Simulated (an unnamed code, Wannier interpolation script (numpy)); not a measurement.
## Strain and the Hall conductivities of InRh

Aim: follow the Hall conductivities of InRh as the cell is strained.

Main program and level: unnamed code; PBE, plane waves, spinors with spin–orbit coupling; Wannier interpolation.

Most raw output is cut from this account.

### 1. Set-up

Symmetry: Pm-3m, No. 221, cubic system. Conventional cell: a = 3.196 Å, b = 3.196 Å, c = 3.196 Å, α = 90.00°, β = 90.00°, γ = 90.00°. Nearest to In lie 8 Rh at 2.77 Å. Nearest to Rh lie 8 In at 2.77 Å. Farther neighbours are not listed.

As a file:

```cif
data_structure
_symmetry_space_group_name_H-M 'P 1'
_symmetry_Int_Tables_number 1
_cell_length_a 3.1960
_cell_length_b 3.1960
_cell_length_c 3.1960
_cell_angle_alpha 90.000
_cell_angle_beta 90.000
_cell_angle_gamma 90.000
_cell_volume 32.65
loop_
_atom_site_label
_atom_site_type_symbol
_atom_site_fract_x
_atom_site_fract_y
_atom_site_fract_z
_atom_site_occupancy
In1 In 0.50000 0.50000 0.50000 1
Rh2 Rh 0.00000 0.00000 0.00000 1
```

The cell is taken from the Crystallography Open Database. 

### 2. SCF on spinors, the unnamed code

A spin Hall current needs spin–orbit coupling here, so the states are spinors from the start. The run fixes the density and the energy scale for the windows of the Wannier step. A path through the zone is solved too, as a test for the model.

The input, input.yaml:

```yaml
crystal:
  lattice:
    - [3.196, 0.0, 0.0]
    - [0.0, 3.196, 0.0]
    - [0.0, 0.0, 3.196]
  atoms:
    - { symbol: In, position: [0.5, 0.5, 0.5] }
    - { symbol: Rh, position: [0.0, 0.0, 0.0] }
kpoints:
  mp_grid: { grid: [7, 7, 7] }
  band_path:
    path:
      - [0.0, 0.0, 0.0]
      - [0.0, 0.5, 0.0]
      - [0.5, 0.5, 0.0]
      - [0.0, 0.0, 0.0]
      - [0.5, 0.5, 0.5]
      - [0.0, 0.5, 0.0]
    npoints: 15
scf:
  occupations: { method: fermi_dirac, width: 0.05 }
  n_extra_bands: 16
  max_iter: 120
hamiltonian:
  xc: pbe
magnetization:
  noncollinear: true
  spin_orbit: true
output:
  write_bands: true
  eigenvalues: true
checkpoint:
  write: ck
```

Launch:

```sh
$ dft run input.yaml --threads 4 --pin off --max-ram 9216MiB --backend cpu --events-out ev --progress --plain --runs-dir out
```

It took 4.2 s on 4 threads of Intel Xeon Platinum 8488C (Sapphire Rapids), shared host; peak memory 0.53 GiB.

Numbers from this step:

- Fermi energy: 18.32 eV

The run, held to time reversal, converged; its Fermi energy lies at 18.32 eV on this program's zero.

### 3. Wannier functions

Hall sums need up to millions of k-points, far too many to solve directly. Wannier functions carry the Hamiltonian from a coarse mesh to any point. States in the frozen window are kept exactly on the mesh, and the wide outer window gives the s and p orbitals states to project on.

Trial orbitals: In 5s, In 5p, Rh 5s, Rh 5p and Rh 4d (26 spinor functions). The windows are counted from the Fermi energy of the run before: outer to 38.7 eV above it, frozen to 3.0 eV.

input.yaml, the sections that differ from step 2:

```yaml
kpoints:
  mp_grid: { grid: [7, 7, 7] }
checkpoint:
  read: ck
output:
  wannier:
    kmesh: [4, 4, 4]
    projections:
      - { species: In, l: s, shell: 5 }
      - { species: In, l: p, shell: 5 }
      - { species: Rh, l: s, shell: 5 }
      - { species: Rh, l: p, shell: 5 }
      - { species: Rh, l: d, shell: 4 }
    seedname: w
    disentanglement: { window: [7.63, 56.99], frozen_window: [7.63, 21.32] }
# crystal, scf, hamiltonian, magnetization: as in step 2
```

It took 6.6 s on 4 threads; peak memory 0.64 GiB; 20 s of CPU time.

The run warns that some states missed the solver's threshold; the test on the path below shows whether that reached the model.

The run wrote the overlaps, projections and energies for the next step.

### 4. Berry-phase sums

Now the model is summed over the zone. Several meshes show the convergence; the finer ones use the symmetry of the state to skip equivalent points.

A script picks the subspace from the projections, lowers the spread by a short descent, and takes spin and orbital operators from the orthonormalised projections. Pairs of states closer than 0.02 eV are damped in the spin and orbital sums (the key broadening serves the optics alone). Meshes are rounded to multiples of the Wannier mesh, and the results are averaged over the point group, which imposes its zeros and equalities. The tops of the windows are set anew from the energies on the Wannier mesh. 

The input, berry.in:

```
seed = w
model = projections
fermi_energy = 18.32167
temperature = 100
threads = 4
electrons = 12
meshes = 32 32 32  64 64 64  100 100 100
reduce_mesh = true
outer_window = 7.63 55.41
frozen_window = 7.63 21.32
subspace_iterations = 15
spread_steps = 150
start = atomic
broadening = 0.1
bands_file = bands.tsv
path = 0 0 0  0 0.5 0  0.5 0.5 0  0 0 0  0.5 0.5 0.5  0 0.5 0
check_window = 1.5
```

Launch:

```sh
$ python berry.py berry.in
```

Elapsed: 27 s, on 4 threads; peak memory 0.26 GiB; 95 s of CPU time.

Counting electrons on the dense mesh moves the Fermi energy by -45 meV from the typed one; the mesh and smearing of the self-consistent run and the miss of the model all enter. All sums of the script use the moved value.

The model follows the run's bands within 1.5 eV of the Fermi energy to 45 meV r.m.s. and 250 meV at worst, inside the 50 and 400 meV that were set as limits.

On the meshes from coarse to fine the spin Hall component z:xy at 100 K reads 168, 169 and 169 (hbar/e) S/cm. The last step changes it by under 1 %, so at the Fermi energy the sum has settled for this model.

T = 100 K, mesh [100, 100, 100]. Spin Hall conductivity, z:xy = x:yz = y:zx against shift of the Fermi energy, zero at the neutral filling:

shift of the Fermi energy (eV), spin Hall conductivity, z:xy = x:yz = y:zx ((hbar/e) S/cm) and a bar:
```
    -1.50        186 ####################
    -1.40        256 ###########################
    -1.35        282 ##############################
    -1.25        221 #######################
    -1.20        218 #######################
    -1.10        206 ######################
    -1.00        199 #####################
    -0.95        231 ########################
    -0.85        230 ########################
    -0.75        233 #########################
    -0.70        248 ##########################
    -0.60        265 ############################
    -0.55        269 #############################
    -0.45        252 ###########################
    -0.35        227 ########################
    -0.30        219 #######################
    -0.20        199 #####################
    -0.10        184 ###################
    -0.05        171 ##################
     0.00        169 ##################
     0.05        161 #################
     0.10        153 ################
     0.20        146 ###############
     0.30        129 ##############
     0.35        109 ###########
     0.45        106 ###########
     0.55         80 ########
     0.60         55 ######
     0.70         42 ####
     0.75         19 ##
     0.85          6 
     0.95          3 
     1.00          3 
     1.10         19 ##
     1.20         38 ####
     1.25         50 #####
     1.35         74 ########
     1.40         88 #########
     1.50        170 ##################
```

### 5. Self-consistent run, the unnamed code

The cell is changed (axial strain +0.040, counted from the unstrained cell), and the chain is run anew.

The cell differs from the one that the last finished run ended in (a 3.196 → 3.134 Å, b 3.196 → 3.134 Å, c 3.196 → 3.324 Å).

input.yaml, the sections that differ from step 3:

```yaml
crystal:
  lattice:
    - [3.13393584, 0.0, 0.0]
    - [0.0, 3.13393584, 0.0]
    - [0.0, 0.0, 3.32384]
  atoms:
    - { symbol: In, position: [0.5, 0.5, 0.5] }
    - { symbol: Rh, position: [0.0, 0.0, 0.0] }
kpoints:
  mp_grid: { grid: [7, 7, 6] }
  band_path:
    path:
      - [0.0, 0.0, 0.0]
      - [0.0, 0.5, 0.0]
      - [0.5, 0.5, 0.0]
      - [0.0, 0.0, 0.0]
      - [0.0, 0.0, 0.5]
      - [0.0, 0.5, 0.5]
    npoints: 15
output:
  write_bands: true
  eigenvalues: true
checkpoint:
  write: ck
# scf, hamiltonian, magnetization: as in step 3
```

Launch:

```sh
$ dft run input.yaml --threads 4 --pin off --max-ram 9216MiB --backend cpu --events-out ev --progress --plain --runs-dir out
```

Elapsed: 3.8 s, on 4 threads; peak memory 0.58 GiB.

Read from the output:

```
Fermi energy : 18.08 eV
```

The run, held to time reversal, converged; its Fermi energy lies at 18.08 eV on this program's zero.

### 6. Overlaps and projections

The Wannier step is made anew for this run.

Trial orbitals: In 5s, In 5p, Rh 5s, Rh 5p and Rh 4d (26 spinor functions). The windows are counted from the Fermi energy of the run before: outer to 38.7 eV above it, frozen to 3.0 eV.

input.yaml, the sections that differ from step 5:

```yaml
kpoints:
  mp_grid: { grid: [7, 7, 6] }
checkpoint:
  read: ck
output:
  wannier:
    kmesh: [5, 5, 4]
    projections:
      - { species: In, l: s, shell: 5 }
      - { species: In, l: p, shell: 5 }
      - { species: Rh, l: s, shell: 5 }
      - { species: Rh, l: p, shell: 5 }
      - { species: Rh, l: d, shell: 4 }
    seedname: w
    disentanglement: { window: [7.62, 56.75], frozen_window: [7.62, 21.08] }
# crystal, scf, hamiltonian, magnetization: as in step 5
```

The job ended after 11 s (4 threads; peak memory 0.77 GiB).

The run warns that some states missed the solver's threshold; the test on the path below shows whether that reached the model.

The run wrote the overlaps, projections and energies for the next step.

### 7. Berry-phase sums

The script again builds its own model from the overlaps and sums it.

The input, berry.in:

```
seed = w
model = projections
fermi_energy = 18.08220
temperature = 100
threads = 4
electrons = 12
meshes = 25 25 20  55 55 44  85 85 68
reduce_mesh = true
outer_window = 7.62 56.27
frozen_window = 7.62 21.08
subspace_iterations = 15
spread_steps = 150
start = atomic
broadening = 0.1
bands_file = bands.tsv
path = 0 0 0  0 0.5 0  0.5 0.5 0  0 0 0  0 0 0.5  0 0.5 0.5
check_window = 1.5
```

Launch:

```sh
$ python berry.py berry.in
```

The job ended after 28 s (4 threads; peak memory 0.37 GiB; 97 s of CPU time).

Counting electrons on the dense mesh moves the Fermi energy by +45 meV from the typed one; the mesh and smearing of the self-consistent run and the miss of the model all enter. All sums of the script use the moved value.

The model follows the run's bands within 1.5 eV of the Fermi energy to 19 meV r.m.s. and 119 meV at worst, inside the 50 and 400 meV that were set as limits.

On the meshes from coarse to fine the spin Hall component z:xy at 100 K reads 288, 190 and 186 (hbar/e) S/cm. The last step changes it by about 2 %.

### 8. Self-consistent run, the unnamed code

The cell is changed (volume strain -0.060, counted from the unstrained cell), and the chain is run anew.

The cell differs from the one that the last finished run ended in (c 3.324 → 3.131 Å; other edges change by under 0.2 %).

input.yaml, the sections that differ from step 6:

```yaml
crystal:
  lattice:
    - [3.1307572, 0.0, 0.0]
    - [0.0, 3.1307572, 0.0]
    - [0.0, 0.0, 3.1307572]
  atoms:
    - { symbol: In, position: [0.5, 0.5, 0.5] }
    - { symbol: Rh, position: [0.0, 0.0, 0.0] }
kpoints:
  mp_grid: { grid: [7, 7, 7] }
  band_path:
    path:
      - [0.0, 0.0, 0.0]
      - [0.0, 0.5, 0.0]
      - [0.5, 0.5, 0.0]
      - [0.0, 0.0, 0.0]
      - [0.5, 0.5, 0.5]
      - [0.0, 0.5, 0.0]
    npoints: 15
output:
  write_bands: true
  eigenvalues: true
checkpoint:
  write: ck
# scf, hamiltonian, magnetization: as in step 6
```

Launch:

```sh
$ dft run input.yaml --threads 4 --pin off --max-ram 9216MiB --backend cpu --events-out ev --progress --plain --runs-dir out
```

The job ended after 3 s (4 threads; peak memory 0.5 GiB; 11 s of CPU time).

Read from the output:

```
Fermi energy : 19.81 eV
```

The run, held to time reversal, converged; its Fermi energy lies at 19.81 eV on this program's zero.

### 9. Overlaps and projections

Trial orbitals: In 5s, In 5p, Rh 5s, Rh 5p and Rh 4d (26 spinor functions). The windows are counted from the Fermi energy of the run before: outer to 40.3 eV above it, frozen to 3.0 eV.

input.yaml, the sections that differ from step 8:

```yaml
kpoints:
  mp_grid: { grid: [7, 7, 7] }
checkpoint:
  read: ck
output:
  wannier:
    kmesh: [5, 5, 5]
    projections:
      - { species: In, l: s, shell: 5 }
      - { species: In, l: p, shell: 5 }
      - { species: Rh, l: s, shell: 5 }
      - { species: Rh, l: p, shell: 5 }
      - { species: Rh, l: d, shell: 4 }
    seedname: w
    disentanglement: { window: [8.57, 60.11], frozen_window: [8.57, 22.81] }
# crystal, scf, hamiltonian, magnetization: as in step 8
```

Run time: 8.6 s. Hardware: 4 threads; peak memory 0.85 GiB.

The run warns that some states missed the solver's threshold; the test on the path below shows whether that reached the model.

The run wrote the overlaps, projections and energies for the next step.

### 10. Interpolation on dense meshes

The input, berry.in:

```
seed = w
model = projections
fermi_energy = 19.81380
temperature = 100
threads = 4
electrons = 12
meshes = 30 30 30  65 65 65  100 100 100
reduce_mesh = true
outer_window = 8.57 60.07
frozen_window = 8.57 22.81
subspace_iterations = 15
spread_steps = 150
start = atomic
l_leaves_out = 4  # p shells of the metals
broadening = 0.05
bands_file = bands.tsv
path = 0 0 0  0 0.5 0  0.5 0.5 0  0 0 0  0.5 0.5 0.5  0 0.5 0
check_window = 1.5
```

Launch:

```sh
$ python berry.py berry.in
```

It took 33 s on 4 threads; peak memory 0.45 GiB; 1.8 min of CPU time.

Counting electrons on the dense mesh moves the Fermi energy by -38 meV from the typed one; the mesh and smearing of the self-consistent run and the miss of the model all enter. All sums of the script use the moved value.

The model follows the run's bands within 1.5 eV of the Fermi energy to 27 meV r.m.s. and 101 meV at worst, inside the 50 and 400 meV that were set as limits.

On the meshes from coarse to fine the spin Hall component z:xy at 100 K reads 150, 146 and 159 (hbar/e) S/cm. The last step changes it by about 8 %.

### 11. The runs together

```
                 run  spin Hall conductivity ((hbar/e) S/cm)  miss along the path near the Fermi energy, r.m.s. (eV)  core-minutes
          unstrained                                     169                                                  0.0445           2.5
 axial strain +0.040                                     186                                                  0.0187           2.8
volume strain -0.060                                     159                                                  0.0268           3.0
```

The runs together, line z:xy. Spin Hall conductivity, z:xy against shift of the Fermi energy, zero at the neutral filling; values in (hbar/e) S/cm:

```
shift of the Fermi energy (eV)  unstrained  axial strain +0.040  volume strain -0.060
                         -1.50         186                 -408                   242
                         -1.40         256                 39.8                   175
                         -1.35         282                  144                   144
                         -1.25         221                  176                   132
                         -1.20         218                  145                   108
                         -1.10         206                  120                   120
                         -1.00         199                  111                   140
                         -0.95         231                  107                   117
                         -0.85         230                  113                   160
                         -0.75         233                  118                   215
                         -0.70         248                  124                   254
                         -0.60         265                  174                   263
                         -0.55         269                  223                   249
                         -0.45         252                  278                   220
                         -0.35         227                  266                   201
                         -0.30         219                  261                   189
                         -0.20         199                  222                   174
                         -0.10         184                  208                   168
                         -0.05         171                  192                   153
                          0.00         169                  186                   159
                          0.05         161                  184                   149
                          0.10         153                  177                   144
                          0.20         146                  164                   131
                          0.30         129                  143                   133
                          0.35         109                  141                   120
                          0.45         106                  136                   119
                          0.55        80.1                  118                   115
                          0.60        54.9                  119                   103
                          0.70        42.3                 91.2                   100
                          0.75        18.7                 97.8                  88.6
                          0.85         5.5                 76.2                  78.4
                          0.95         3.1                 68.4                  54.4
                          1.00         3.1                 61.3                  40.1
                          1.10        18.6                 47.3                  12.7
                          1.20        37.8                   55                    13
                          1.25        50.3                 58.8                  25.3
                          1.35        73.7                  100                  55.7
                          1.40        87.6                  125                  62.6
                          1.50         170                  175                    80
```

The three components z:xy, x:yz and y:zx, in (ħ/e) S/cm:

```
                 run  z:xy  x:yz  y:zx
          unstrained   169   169   169
 axial strain +0.040   186   204   210
volume strain -0.060   159   159   159
```

### 12. Results

| Item | Value |
| --- | --- |
| spin Hall conductivity z:xy, unstrained | 169 (hbar/e) S/cm |
| spin Hall conductivity z:xy, axial strain +0.040 | 186 (hbar/e) S/cm |
| spin Hall conductivity z:xy, volume strain -0.060 | 159 (hbar/e) S/cm |

**Reading.** The component that moves most, y:zx, spans 159 to 210 (ħ/e) S/cm over the 3 runs whose values stand, and z:xy spans 159 to 186. Atoms moved with the cell and were not relaxed. The key l_leaves_out is set in some of the runs alone, so the orbital Hall values in their logs rest on different operators. Axial strain changes the main axis by the stated share at fixed volume. Only the intrinsic part is computed; wherever there are carriers, scattering adds side-jump and skew parts of either sign.

[Logs and program files are shortened in this print: banners, set-up blocks, solver, clock and traceback lines can be left out without a mark of their own.]

[Logs are printed without paths, hosts, clocks, repeated set-up lines and the standing remarks that a program may print on its own settings, such as how far it seeks lower states.]

[Hosts, paths, dates, database ids (printed as entryN), source tags and the programs' standing remarks are cut or masked in the printed files.]

[Where a cell is said to come from a database of computed structures, the database is the Materials Project.]

[Lattice constants of own cells that a recipe calls measured were typed without a cited source.]
